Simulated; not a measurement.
# V_Rh (−1) in a 56-atom cell of MgRh2O4 (Fd-3m), part 2 of 2

Wanted: the geometry of V_Rh at charge −1 in MgRh2O4 (Fd-3m), and the states that it brings. We take a cell of 56 host atoms with 1 Rh taken out.

Plane-wave PAW DFT, PBEsol; relaxation and single points of a defect supercell at fixed charge in a uniform background.

So far: The starting structure; Relaxation, PBEsol.

### 3. Single point

Level of this step: plane-wave PAW DFT, PBEsol; single point of a charged defect supercell on the structure relaxed with PBEsol.

This run also reports how far each state near the gap is spread.

Contents of qm1.point/input.yaml:

```yaml
crystal:
  checkpoint: "../qm1.relax.run"
  host: checkpoint
total_charge: -1
basis:
  ecutwfc: 420
  xc_grid: 2
hamiltonian:
  xc: pbesol
kpoints:
  mp_grid: { grid: [1, 1, 1] }
scf:
  occupations: { method: fermi_dirac, width: 0.01 }
  max_iter: 60
output:
  forces: true
  eigenvalues: true
  charged_corrections:
    epsilon: 7.23
    static_epsilon: 10.77
    defect_position: [0.375, 0.125, 0.375]
  eigenstates: { localisation: true }
  populations: true
  band_densities: [{ bands: [v1, v1] }, { bands: [c1, c1] }]
  write_density: true
  write_potential: true
  volumetric_format: npy
checkpoint:
  read: "../qm1.relax.run"
  write: "../qm1.point.run"
  compress: false
  write_wavefunctions: false
  write_every: 100000
```

Run with:

```sh
> dft run input.yaml --threads 4 --pin off --max-ram 6594MiB --backend cpu --events-out ev --progress --plain --runs-dir out
```

Numbers of over 12 decimals in the logs are rounded to 6 here.

Log:

```text
[...]
crystal.checkpoint: the structure is that of <dir>, a `relax` run, at its step 5: its result, under pbesol at a charge of -1 e; 55 atoms read, 0 with a starting moment; crystal.structure_sha256 for this input is
[...]
Crystal: 55 atoms, lattice volume = 619.914 Å³
Basis set: ecut = 420 eV, 12149 PW (Γ), exchange–correlation on 120×120×120 points (8 copies of the dense FFT grid, shifted against one another)
Bands: 319, of which v1, the nominal top of the filled ones, is band 264 counted from 1 (263 counted from 0)
Symmetry: 1 space group operations
[...]
k-points: 1
[...]
SCF iter   3: F=-128301.760089 eV  HF=-128301.760089 eV  |F-HF|=1.43e-8  |Δ(HF+E_count)|=   2.91e-8  Δρ=4.42e-6  dr2=6.63e-8  ethr=1.89e-11  ⟨swp⟩=7.0  Hψ=1835  notcnv=0
SCF 1 converged in 3 iterations: F = -128301.760089 eV  dr2 = 6.63e-8
[...]
SCF converged after 3 iterations
Free energy (F): -128301.760089 eV
[...]
Internal energy: -128301.760089 eV  (E = F + TS)
E sigma→0 (E₀):  -128301.760089 eV
Fermi energy:    11.842436 eV
[...]
--- Forces (eV/Å), atoms counted from 1 ---
  atom   1  Mg    -0.00435279     0.00312998    -0.00759512
  atom   2  Mg    -0.00493080     0.00331981    -0.00578288
  [... 6 atoms left out ...]
  atom   9  Rh     0.01679204    -0.01393087     0.01124234
  [... 6 atoms left out ...]
  atom  16  Rh     0.00963901    -0.01072300     0.00962370
  [... 2 atoms left out ...]
  atom  19  Rh    -0.00938490     0.01498279    -0.01638431
  atom  20  Rh     0.01685080    -0.01581558     0.01195478
  [... 7 atoms left out ...]
  atom  28  O      0.00438099     0.00580058    -0.00892812
  [... 3 atoms left out ...]
  atom  32  O     -0.00534181    -0.00542557    -0.00783547
  [... 3 atoms left out ...]
  atom  36  O     -0.00983790     0.00795566     0.00744526
  [... 4 atoms left out ...]
  atom  41  O      0.00628276     0.00723434     0.00558488
  [... 2 atoms left out ...]
  atom  44  O      0.00721177    -0.00556115    -0.00666417
  [... 9 atoms left out ...]
  atom  54  O     -0.00914691    -0.00955732     0.01012655
  [... 1 atom left out ...]
  max |Σ_I F_I| component: 7.13e-6 eV/Å
--- Charged-cell corrections in eV (Makov–Payne, q = -1.000 e, ε = 7.230 of the electrons, 10.770 with the ions) ---
[...]
E_corr1          = +0.331369  (monopole, q²α_M/2εL)
  F Makov-Payne    = n/a  (the rows are of the electrons' constant alone; dft place-levels tells what screens the charge)
[...]
--- Band table (eV) ---
[...]
--- Löwdin populations: 55 sites ---
  site symbol       q [e]
     0     Mg      8.4077
     1     Mg      8.4077
  [... 6 atoms left out ...]
     8     Rh     15.9279
  [... 6 atoms left out ...]
    15     Rh     15.9276
  [... 2 atoms left out ...]
    18     Rh     15.9279
    19     Rh     15.9280
  [... 7 atoms left out ...]
    27      O      6.8273
  [... 3 atoms left out ...]
    31      O      6.8273
  [... 3 atoms left out ...]
    35      O      6.8275
  [... 4 atoms left out ...]
    40      O      6.8273
  [... 2 atoms left out ...]
    43      O      6.8273
  [... 9 atoms left out ...]
    53      O      6.8275
  [... 1 atom left out ...]
  spilling = 0.004624 (of n_electrons = 528.000000)
--- Band densities, each state counted as filled ---
  window                                       electrons  max residual (eV)  cut levels
  bands: [v1, v1]                               2.000000             1.6e-9           0
  bands: [c1, c1]                               2.000000             2.2e-5           0
```

It took 4.3 s on 4 threads of Arm Neoverse V2, shared host; peak memory 0.85 GiB.

The column dr2 measures how far the density is from self-consistency, as an energy; F and HF (Harris–Foulkes) agree once it is small.

From eigenstates.tsv, first k-point; energies on the run's zero. The participation number counts the atoms that a state is spread over, of 55; bands count from 0.

```
spin  band  energy (eV)  occupation  participation  largest share on  share
both   258       11.366        2.00           18.2              Rh12   0.13
both   259       11.366        2.00           18.2              Rh17   0.10
both   260       11.405        2.00           15.3              Rh15   0.19
both   261       11.406        2.00           15.3              Rh13   0.15
both   262       11.414        2.00           17.7              Rh14   0.12
both   263       11.646        2.00           14.0               Rh9   0.10
both   264       12.039        0.00           16.4              Rh10   0.08
both   265       12.475        0.00           28.9              Rh11   0.06
both   266       12.502        0.00           24.9              Rh13   0.09
both   267       12.659        0.00           31.6              Rh16   0.06
both   268       12.659        0.00           31.6              Rh17   0.06
```

Under PBEsol at the zone centre alone, the highest filled state is spread over 14 of 55 atoms, and the lowest empty one, 0.39 eV above it, is spread over 16 of 55 atoms.

Valence electrons by atom (Löwdin), nearest atoms first, with the excess over far atoms of the same element, which can also hold differences between inequivalent host sites (the log counts sites from 0):

```
atom  distance from the centre (Å)  electrons  excess
 O36                          2.24      6.827  -0.001
 O54                          2.25      6.827  -0.001
 O32                          2.25      6.827  -0.001
 O41                          2.25      6.827  -0.001
 O28                          2.26      6.827  -0.001
 O44                          2.26      6.827  -0.001
 Rh9                          2.98     15.928  -0.110
Rh20                          2.98     15.928  -0.109
```

Smooth density of the highest filled band in the ac plane at fractional y = 0.125, through the centre, with atoms of Rh and O within 0.45 Å of it.

Ten even steps from '0' (0.00 Å⁻³) to '9' (0.23 Å⁻³), each cell a mean:
```
000000000000000000000000
000000000000000000001120
000000000000000000001110
000000000000000000012110
000000000000000000000000
000000000000000000000000
000000000110011021000000
000000000320037472000000
000000001310017740000000
000000002510039771000000
000000000100023131000000
000000000000000000000000
000000000000000000000000
000000000000001121000000
011420000000015331000000
023320000000002100000000
000000000000000000000000
000000000000000000000000
011020000000000000000000
048492002200000000000000
016640003400000000000000
039681003100000000000000
023131002100000000000000
000000000000000000000000
```
Columns run along a (8.5 Å), rows up along c (8.5 Å). Atoms in or near the plane, at fractional coordinates: Rh at (0.87, 0.88), Rh at (0.13, 0.13), Rh at (0.62, 0.62), O at (0.11, 0.36), O at (0.64, 0.86), O at (0.36, 0.11), O at (0.86, 0.64), O at (0.39, 0.64), O at (0.89, 0.11), O at (0.11, 0.89), O at (0.64, 0.39).

Smooth density of the lowest empty band in the ac plane at fractional y = 0.125, through the centre, with atoms of Rh and O within 0.45 Å of it.

Values in Å⁻³, 13 rows by 16 columns, each cell a mean:
```
0.00 0.01 0.00 0.00 0.00 0.00 0.00 0.00 0.00 0.00 0.00 0.00 0.00 0.00 0.00 0.00
0.00 0.01 0.01 0.00 0.00 0.00 0.00 0.00 0.00 0.00 0.01 0.01 0.00 0.00 0.00 0.00
0.00 0.00 0.00 0.00 0.00 0.00 0.00 0.00 0.00 0.00 0.00 0.00 0.00 0.00 0.00 0.00
0.00 0.00 0.00 0.00 0.00 0.01 0.06 0.02 0.01 0.04 0.02 0.03 0.00 0.00 0.00 0.00
0.00 0.00 0.00 0.00 0.00 0.03 0.12 0.02 0.01 0.14 0.14 0.04 0.00 0.01 0.01 0.00
0.00 0.00 0.00 0.00 0.00 0.03 0.08 0.01 0.02 0.10 0.10 0.05 0.00 0.00 0.00 0.00
0.00 0.00 0.00 0.00 0.00 0.00 0.00 0.00 0.00 0.00 0.00 0.01 0.00 0.00 0.00 0.00
0.01 0.02 0.07 0.02 0.00 0.00 0.00 0.00 0.01 0.09 0.08 0.06 0.01 0.00 0.00 0.00
0.03 0.09 0.09 0.02 0.00 0.00 0.00 0.00 0.01 0.05 0.03 0.02 0.00 0.00 0.00 0.00
0.00 0.01 0.00 0.00 0.00 0.00 0.00 0.00 0.00 0.00 0.00 0.00 0.00 0.00 0.00 0.00
0.02 0.13 0.10 0.05 0.00 0.06 0.07 0.01 0.00 0.00 0.00 0.00 0.00 0.00 0.00 0.00
0.01 0.12 0.15 0.04 0.01 0.09 0.06 0.00 0.00 0.00 0.00 0.00 0.00 0.00 0.01 0.00
0.01 0.03 0.02 0.02 0.00 0.04 0.02 0.00 0.00 0.00 0.00 0.00 0.00 0.00 0.00 0.00
```
Columns run along a (8.5 Å), rows up along c (8.5 Å). Atoms in or near the plane, at fractional coordinates: Rh at (0.87, 0.88), Rh at (0.13, 0.13), Rh at (0.62, 0.62), O at (0.11, 0.36), O at (0.64, 0.86), O at (0.36, 0.11), O at (0.86, 0.64), O at (0.39, 0.64), O at (0.89, 0.11), O at (0.11, 0.89), O at (0.64, 0.39).

Valence density in the ac plane at fractional y = 0.125, through the centre, with atoms of Rh and O within 0.45 Å of it. It is the smooth field of the valence electrons, not physical close to the nuclei.

Ten even steps from '_' (0 e/Å³) to '@' (13 e/Å³), each cell a mean:
```
______..________________________________....____
__..----..__________________..::..____..++++--__
__..====..__________________::==--..__::%%@@++..
__..::::..__________________::==::____::**##==..
____________________________......______::::..__
________________________________________________
__________________..________....________....____
________________..--::____..==++--____..----..__
________________::==--..__::%%@@++..__..====..__
________________..::::____::##%%==..__..::::..__
__________________________..::::..______________
________________________________________________
______________________________..________________
____....____________________::--::______________
__..----..__________________::==--..____________
__..==--..__________________..::..______________
____....________________________________________
________________________________________________
____......______________________________________
__..==**==______....____________________......__
__::##@@++..__::==--..__________________--==--__
__::**##==..__..==--..__________________::==::__
____::::..______....____________________......__
________________________________________________
```
Columns run along a (8.5 Å), rows up along c (8.5 Å). Atoms in or near the plane, at fractional coordinates: Rh at (0.87, 0.88), Rh at (0.13, 0.13), Rh at (0.62, 0.62), O at (0.11, 0.36), O at (0.64, 0.86), O at (0.36, 0.11), O at (0.86, 0.64), O at (0.39, 0.64), O at (0.89, 0.11), O at (0.11, 0.89), O at (0.64, 0.39).

From the caveats of place-levels on the PBEsol run of this state at the zone centre alone, each cut to its opening words:

- charge −1: how wide its charge is, is not read beside other atoms or cores, and a band state would take no correction
- charge −1: its only k-point is the zone centre, where a defect's energies can be off by tenths of an eV or more

### 4. What came out

```yaml
charge: −1
total_moment: none, the run has no spin polarisation
energy_gained_in_the_first_finished_relaxation_of_this_state_as_set_up: 3.46 eV, from the randomly displaced start
largest_displacement_from_the_ideal_sites: 0.22 Å
atoms_nearest_to_the_centre: O 2.24, O 2.25, O 2.25, O 2.25, O 2.26, O 2.26 Å
correction_by_place_levels_image_charge_and_alignment_pbesol: 0.85 eV
highest_filled_state_at_the_first_k_point: spread over 14 of 55 atoms
lowest_empty_state_at_the_first_k_point: 0.39 eV above it, spread over 16 of 55 atoms
```

**Reading.** At charge −1 the cell relaxes by 3.46 eV from its start (a figure that depends in part on that start) in its first finished relaxation; after the last one (PBEsol) atoms stand up to 0.22 Å from the ideal sites; at the first k-point the highest filled state is spread over 14 of 55 atoms and the lowest empty one lies 0.39 eV above it. place-levels (PBEsol) holds charge −1 at 0 μB (lowest) and 2 μB (0.21 eV over the lowest), and puts (0/−1) at 0.28 eV and (−1/−2) at 1.05 eV above the valence top, with a gap of 1.05 eV. The energy fell by 3.460 eV from the randomly displaced start; against the sites as typed, O44 ends farthest off, by 0.22 Å, once the mean shift is taken out. Keep in mind: sampling at the zone centre alone can move energies of charged and open-shell states by tenths of an eV or more in cells of this size; the images are only 8.5 Å apart; PBEsol makes the gap too small and tends to spread out bound carriers; spin–orbit coupling, which can matter with heavy atoms, is left out.

[Logs are printed without paths, hosts, clocks, repeated set-up lines and the standing remarks that a program may print on its own settings, such as how far it seeks lower states.]

[Hosts, paths, dates, database ids (printed as entryN), source tags and the programs' standing remarks are cut or masked in the printed files.]

[A defect's name tells the site on which it was built; relaxed atoms can leave that site.]

[For some hosts the program warned that the k-mesh of the response run may be too coarse for force constants and the static dielectric constant; such warnings are not shown here.]
